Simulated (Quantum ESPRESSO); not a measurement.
## CaCu2O3: which magnetic order is lowest

A self-consistent run ends on one state, which hangs on the start. Several orders of CaCu2O3 are started in Quantum ESPRESSO and their energies compared.

Program: Quantum ESPRESSO 7.5. Level of theory: PBEsol with U = 6 eV on Cu d (ortho-atomic projectors); plane waves with GBRV 1.5 PBEsol potentials, no spin-orbit coupling. Results are calculated unless marked as measured.

Experimental background.

For CaCu2O3, orthorhombic buckled two-leg ladder (floating-zone single crystal, 12 K), “Magnetic properties of the S=1/2 quasi-one-dimensional antiferromagnet CaCu2O3” (2000, arxiv:cond-mat/0009158) gives, by single-crystal neutron diffraction, magnetic refinement: moment (ordered moment per Cu, spiral model) 0.2 ± 0.07 μB [model-dependent spiral refinement with large R = 0.18, scaled to one weak structural …].

### 1. Starting point

It takes space group Pmmn (No. 59, orthorhombic). The conventional cell has a = 4.110 Å, b = 9.850 Å, c = 3.470 Å, α = 90.00°, β = 90.00°, γ = 90.00°. Ca has 6 O at 2.22 to 2.49 Å nearest. Nearest to Cu lie 4 O at 1.87 to 2.06 Å. O has 3 Cu at 1.88 to 2.06 Å and 2 Ca at 2.35 to 2.49 Å nearest. Nearest to O lie 2 Cu at 1.87 Å and 2 Ca at 2.22 Å. Farther neighbours and most contacts between anions are not listed.

The cell comes from the Crystallography Open Database.

### 2. Run 1 (ferro ++++)

The signs are those of the starting moments on the seeded atoms, the atoms that are given a moment.

Input file pw.in:

```
&CONTROL
  calculation = 'scf'
  prefix = 'pwscf'
  outdir = './tmp'
  pseudo_dir = './pseudo'
  disk_io = 'nowf'
/
&SYSTEM
  ibrav = 0
  nat = 12
  ntyp = 3
  ecutwfc = 40
  ecutrho = 280
  nbnd = 85
  occupations = 'smearing'
  smearing = 'fd'
  degauss = 0.00367493
  nspin = 2
  starting_magnetization(1) = 0
  starting_magnetization(2) = 0.0526
  starting_magnetization(3) = 0
/
&ELECTRONS
  conv_thr = 2.4d-08
  electron_maxstep = 150
  mixing_beta = 0.3
/
ATOMIC_SPECIES
Ca     40.0780 ca_pbesol_v1.uspp.F.UPF
Cu     63.5460 cu_pbesol_v1.2.uspp.F.UPF
O      15.9990 o_pbesol_v1.2.uspp.F.UPF
CELL_PARAMETERS angstrom
   4.1100000000    0.0000000000    0.0000000000
   0.0000000000    9.8500000000    0.0000000000
   0.0000000000    0.0000000000    3.4700000000
ATOMIC_POSITIONS crystal
Ca      0.0000000000    0.0000000000    0.6567000000
Ca      0.5000000000    0.5000000000    0.3433000000
Cu      0.5000000000    0.8340000000    0.1534000000
Cu      0.5000000000    0.1660000000    0.1534000000
Cu      0.0000000000    0.3340000000    0.8466000000
Cu      0.0000000000    0.6660000000    0.8466000000
O       0.0000000000    0.8290000000    0.1290000000
O       0.0000000000    0.1710000000    0.1290000000
O       0.5000000000    0.3290000000    0.8710000000
O       0.5000000000    0.6710000000    0.8710000000
O       0.5000000000    0.0000000000    0.4150000000
O       0.0000000000    0.5000000000    0.5850000000
K_POINTS automatic
6 2 6 0 0 0
HUBBARD {ortho-atomic}
U Cu-3d 6.0000
```

Started as:

```bash
OMP_NUM_THREADS=1 mpirun -n 4 pw.x -nk 4 -in pw.in > pw.out
```

The log of the run:

```text
Program PWSCF v.7.5 starts

     Message from routine setup:
     using ibrav=0 with symmetry is DISCOURAGED, use correct ibrav instead

     K-points division:     npool     =       4
     Subspace diagonalization in iterative solution of the eigenvalue problem:

     G-vector sticks info
     --------------------
     sticks:   dense  smooth     PW     G-vecs:    dense   smooth      PW
     Sum        3223    1841    561                75041    32451    5475

     Using Slab Decomposition

     bravais-lattice index     =            0
     lattice parameter (alat)  =       7.7668  a.u.
     unit-cell volume          =     947.9908 (a.u.)^3
     number of atoms/cell      =           12
     number of atomic types    =            3
     number of electrons       =       132.00
     number of Kohn-Sham states=           85
     kinetic-energy cutoff     =      40.0000  Ry
     charge density cutoff     =     280.0000  Ry
     scf convergence threshold =      2.4E-08
     mixing beta               =       0.3000
     number of iterations used =            8  plain     mixing
     Exchange-correlation= SLA  PW   PSX  PSC
                           (   1   4  10   8   0   0   0)
     Hubbard projectors: ortho-atomic
     Hubbard parameters of DFT+U (Dudarev formulation) in eV:
     U(Cu-3d) =  6.0000

     Internal variables: lda_plus_u =T, lda_plus_u_kind = 0

     Internal variables: orbital_resolved =F, hub_pot_fix =F, apply_U = F

     celldm(1)=   7.766774  celldm(2)=   0.000000  celldm(3)=   0.000000
     celldm(4)=   0.000000  celldm(5)=   0.000000  celldm(6)=   0.000000

     crystal axes: (cart. coord. in units of alat)
               a(1) = (   1.000000   0.000000   0.000000 )
               a(2) = (   0.000000   2.396594   0.000000 )
               a(3) = (   0.000000   0.000000   0.844282 )

     reciprocal axes: (cart. coord. in units 2 pi/alat)
               b(1) = (  1.000000  0.000000  0.000000 )
               b(2) = (  0.000000  0.417259  0.000000 )
               b(3) = (  0.000000  0.000000  1.184438 )

     PseudoPot. # 1 for Ca read from file:
     ca_pbesol_v1.uspp.F.UPF
     Pseudo is Ultrasoft + core correction, Zval = 10.0
     Generated by new atomic code, or converted to UPF format
     Using radial grid of  845 points,  6 beta functions with:
                l(1) =   0
                l(2) =   0
                l(3) =   1
                l(4) =   1
                l(5) =   2
                l(6) =   2
     Q(r) pseudized with  8 coefficients,  rinner =    1.500   1.500   1.500
                                                       1.500   1.500

     PseudoPot. # 2 for Cu read from file:
     cu_pbesol_v1.2.uspp.F.UPF
     Pseudo is Ultrasoft + core correction, Zval = 19.0
     Generated by new atomic code, or converted to UPF format
     Using radial grid of  867 points,  6 beta functions with:
                l(1) =   0
                l(2) =   0
                l(3) =   1
                l(4) =   1
                l(5) =   2
                l(6) =   2
     Q(r) pseudized with  8 coefficients,  rinner =    1.150   1.150   1.150
                                                       1.150   1.150

     PseudoPot. # 3 for O  read from file:
     o_pbesol_v1.2.uspp.F.UPF
     Pseudo is Ultrasoft + core correction, Zval =  6.0
     Generated by new atomic code, or converted to UPF format
     Using radial grid of  737 points,  5 beta functions with:
                l(1) =   0
                l(2) =   0
                l(3) =   1
                l(4) =   1
                l(5) =   2
     Q(r) pseudized with  8 coefficients,  rinner =    0.900   0.900   0.900
                                                       0.900   0.900

     atomic species   valence    mass     pseudopotential
     Ca               10.00    40.07800     Ca( 1.00)
     Cu               19.00    63.54600     Cu( 1.00)
     O                 6.00    15.99900     O ( 1.00)

     Starting magnetic structure
     atomic species   magnetization
     Ca              0.000
     Cu              0.053
     O               0.000

      8 Sym. Ops., with inversion, found ( 4 have fractional translation)

   Cartesian axes

     site n.     atom                  positions (alat units)
         1        Ca     tau(   1) = (   0.0000000   0.0000000   0.5544401  )
         2        Ca     tau(   2) = (   0.5000000   1.1982968   0.2898421  )
         3        Cu     tau(   3) = (   0.5000000   1.9987591   0.1295129  )
         4        Cu     tau(   4) = (   0.5000000   0.3978345   0.1295129  )
         5        Cu     tau(   5) = (   0.0000000   0.8004623   0.7147693  )
         6        Cu     tau(   6) = (   0.0000000   1.5961314   0.7147693  )
         7        O      tau(   7) = (   0.0000000   1.9867762   0.1089124  )
         8        O      tau(   8) = (   0.0000000   0.4098175   0.1089124  )
         9        O      tau(   9) = (   0.5000000   0.7884793   0.7353698  )
        10        O      tau(  10) = (   0.5000000   1.6081144   0.7353698  )
        11        O      tau(  11) = (   0.5000000   0.0000000   0.3503771  )
        12        O      tau(  12) = (   0.0000000   1.1982968   0.4939051  )

     number of k points=    32  Fermi-Dirac smearing, width (Ry)=  0.0037
                       cart. coord. in units 2pi/alat
        k(    1) = (   0.0000000   0.0000000   0.0000000), wk =   0.0138889
        k(    2) = (   0.0000000   0.0000000   0.1974063), wk =   0.0277778
        k(    3) = (   0.0000000   0.0000000   0.3948127), wk =   0.0277778
        k(    4) = (   0.0000000   0.0000000  -0.5922190), wk =   0.0138889
        k(    5) = (   0.0000000  -0.2086294   0.0000000), wk =   0.0138889
        [... 27 further k-points ...]

     Dense  grid:    75041 G-vectors     FFT dimensions: (  48, 100,  36)

     Smooth grid:    32451 G-vectors     FFT dimensions: (  32,  80,  27)

     Check: negative core charge=   -0.000003
     Generating pointlists ...
     new r_m :   0.2228 (alat units)  1.7302 (a.u.) for type    1
     new r_m :   0.1877 (alat units)  1.4578 (a.u.) for type    2
     new r_m :   0.1877 (alat units)  1.4578 (a.u.) for type    3

     Initial potential from superposition of free atoms

     starting charge     127.9896, renormalised to     132.0000

     STARTING HUBBARD OCCUPATIONS:

     =================== HUBBARD OCCUPATIONS ===================
     ------------------------ ATOM    3 ------------------------
     Tr[ns(  3)] (up, down, total) =   5.00000  3.00000  8.00000
     Atomic magnetic moment for atom   3 =   2.00000
     [... lines left out ...]
     ------------------------ ATOM    4 ------------------------
     Tr[ns(  4)] (up, down, total) =   5.00000  3.00000  8.00000
     Atomic magnetic moment for atom   4 =   2.00000
     [... lines left out ...]
     ------------------------ ATOM    5 ------------------------
     Tr[ns(  5)] (up, down, total) =   5.00000  3.00000  8.00000
     Atomic magnetic moment for atom   5 =   2.00000
     [... lines left out ...]
     ------------------------ ATOM    6 ------------------------
     Tr[ns(  6)] (up, down, total) =   5.00000  3.00000  8.00000
     Atomic magnetic moment for atom   6 =   2.00000
     [... lines left out ...]
     Number of occupied Hubbard levels =   32.0000

     Atomic wfc used for Hubbard projectors are orthogonalized

     Starting wfcs are   96 randomized atomic wfcs

     Self-consistent Calculation

     iteration #  1     ecut=    40.00 Ry     beta= 0.30
     Davidson diagonalization with overlap
     ethr =  1.00E-02,  avg # of iterations =  2.3

     =================== HUBBARD OCCUPATIONS ===================
     ------------------------ ATOM    3 ------------------------
     Tr[ns(  3)] (up, down, total) =   4.88079  3.99749  8.87828
     Atomic magnetic moment for atom   3 =   0.88330
     [... lines left out ...]
     ------------------------ ATOM    4 ------------------------
     Tr[ns(  4)] (up, down, total) =   4.88079  3.99749  8.87828
     Atomic magnetic moment for atom   4 =   0.88330
     [... lines left out ...]
     ------------------------ ATOM    5 ------------------------
     Tr[ns(  5)] (up, down, total) =   4.88079  3.99749  8.87828
     Atomic magnetic moment for atom   5 =   0.88330
     [... lines left out ...]
     ------------------------ ATOM    6 ------------------------
     Tr[ns(  6)] (up, down, total) =   4.88079  3.99749  8.87828
     Atomic magnetic moment for atom   6 =   0.88330
     [... lines left out ...]
     Number of occupied Hubbard levels =   35.5131

     total energy              =   -1956.35798115 Ry
     estimated scf accuracy    <       2.53064274 Ry

     total magnetization       =     4.00 Bohr mag/cell
     absolute magnetization    =     4.53 Bohr mag/cell

     iteration #  2     ecut=    40.00 Ry     beta= 0.30
     Davidson diagonalization with overlap
     ethr =  1.92E-03,  avg # of iterations =  2.1

     total energy              =   -1956.94276237 Ry
     estimated scf accuracy    <       0.35798190 Ry

     total magnetization       =     3.14 Bohr mag/cell
     absolute magnetization    =     3.26 Bohr mag/cell

     iteration #  3     ecut=    40.00 Ry     beta= 0.30
     Davidson diagonalization with overlap
     ethr =  2.71E-04,  avg # of iterations =  1.4

     total energy              =   -1956.97158759 Ry
     estimated scf accuracy    <       0.09431953 Ry

     total magnetization       =     3.71 Bohr mag/cell
     absolute magnetization    =     3.80 Bohr mag/cell

     [... further iterations left out ...]

     iteration # 13     ecut=    40.00 Ry     beta= 0.30
     Davidson diagonalization with overlap
     ethr =  9.81E-10,  avg # of iterations =  1.8

     total energy              =   -1956.98266363 Ry
     estimated scf accuracy    <       0.00000047 Ry

     total magnetization       =     3.90 Bohr mag/cell
     absolute magnetization    =     4.05 Bohr mag/cell

     iteration # 14     ecut=    40.00 Ry     beta= 0.30
     Davidson diagonalization with overlap
     ethr =  3.56E-10,  avg # of iterations =  3.0

     total energy              =   -1956.98266395 Ry
     estimated scf accuracy    <       0.00000049 Ry

     total magnetization       =     3.90 Bohr mag/cell
     absolute magnetization    =     4.05 Bohr mag/cell

     iteration # 15     ecut=    40.00 Ry     beta= 0.30
     Davidson diagonalization with overlap
     ethr =  3.56E-10,  avg # of iterations =  1.5

     total energy              =   -1956.98266400 Ry
     estimated scf accuracy    <       0.00000007 Ry

     total magnetization       =     3.90 Bohr mag/cell
     absolute magnetization    =     4.05 Bohr mag/cell

     iteration # 16     ecut=    40.00 Ry     beta= 0.30
     Davidson diagonalization with overlap
     ethr =  5.01E-11,  avg # of iterations =  2.1

     Magnetic moment per site  (integrated on atomic sphere of radius R)
     atom   1 (R=0.223)  charge=  7.4154  magn=  0.0021
     atom   2 (R=0.223)  charge=  7.4154  magn=  0.0021
     atom   3 (R=0.188)  charge= 16.2163  magn=  0.6639
     atom   4 (R=0.188)  charge= 16.2163  magn=  0.6639
     atom   5 (R=0.188)  charge= 16.2163  magn=  0.6639
     atom   6 (R=0.188)  charge= 16.2163  magn=  0.6639
     atom   7 (R=0.188)  charge=  5.1284  magn=  0.2071
     atom   8 (R=0.188)  charge=  5.1284  magn=  0.2071
     atom   9 (R=0.188)  charge=  5.1284  magn=  0.2071
     atom  10 (R=0.188)  charge=  5.1284  magn=  0.2071
     atom  11 (R=0.188)  charge=  5.1874  magn=  0.1077
     atom  12 (R=0.188)  charge=  5.1874  magn=  0.1077

     End of self-consistent calculation

     =================== HUBBARD OCCUPATIONS ===================
     ------------------------ ATOM    3 ------------------------
     Tr[ns(  3)] (up, down, total) =   4.92780  4.28081  9.20861
     Atomic magnetic moment for atom   3 =   0.64700
     [... lines left out ...]
     ------------------------ ATOM    4 ------------------------
     Tr[ns(  4)] (up, down, total) =   4.92780  4.28081  9.20861
     Atomic magnetic moment for atom   4 =   0.64700
     [... lines left out ...]
     ------------------------ ATOM    5 ------------------------
     Tr[ns(  5)] (up, down, total) =   4.92780  4.28081  9.20861
     Atomic magnetic moment for atom   5 =   0.64700
     [... lines left out ...]
     ------------------------ ATOM    6 ------------------------
     Tr[ns(  6)] (up, down, total) =   4.92780  4.28081  9.20861
     Atomic magnetic moment for atom   6 =   0.64700
     [... lines left out ...]
     Number of occupied Hubbard levels =   36.8344

     [... lines left out ...]
     the Fermi energy is     9.8627 ev

!    total energy              =   -1956.98266403 Ry
     estimated scf accuracy    <       0.00000001 Ry
     smearing contrib. (-TS)   =      -0.00091830 Ry
     internal energy E=F+TS    =   -1956.98174573 Ry

     The total energy is F=E-TS. E is the sum of the following terms:
     one-electron contribution =   -1464.51014935 Ry
     hartree contribution      =     797.81399185 Ry
     xc contribution           =    -220.71321239 Ry
     ewald contribution        =   -1069.90053606 Ry
     Hubbard energy            =       0.32816022 Ry

     total magnetization       =     3.90 Bohr mag/cell
     absolute magnetization    =     4.05 Bohr mag/cell

     convergence has been achieved in  16 iterations

=------------------------------------------------------------------------------=
   JOB DONE.
=------------------------------------------------------------------------------=
```

Elapsed: 2.4 min, on 4 MPI ranks of Intel Xeon Platinum 8488C (Sapphire Rapids), shared host; peak memory 1.2 GiB; 9.6 min of CPU time.

Spin moment in the atom's sphere by atom:

| atom | spin moment in the atom's sphere (μB) |
| --- | --- |
| Ca1 | 0.002 |
| Ca2 | 0.002 |
| Cu3 | 0.664 |
| Cu4 | 0.664 |
| Cu5 | 0.664 |
| Cu6 | 0.664 |
| O7 | 0.207 |
| O8 | 0.207 |
| O9 | 0.207 |
| O10 | 0.207 |
| O11 | 0.108 |
| O12 | 0.108 |

This step gave:

| Quantity | Value |
| --- | --- |
| smearing term TS | 0.01249 eV |
| magnetization | 3.896 μB |
| absolute magnetization | 4.049 μB |
| final state | ferromagnetic |

(Continued in part 2 of 3.)

[Logs and program files are shortened in this print: banners, set-up blocks, solver, clock and traceback lines can be left out without a mark of their own.]

[Logs are printed without paths, hosts, clocks, repeated set-up lines and the standing remarks that a program may print on its own settings, such as how far it seeks lower states.]

[Hosts, paths, dates, database ids (printed as entryN), source tags and the programs' standing remarks are cut or masked in the printed files.]

[Where a cell is said to come from a database of computed structures, the database is the Materials Project.]
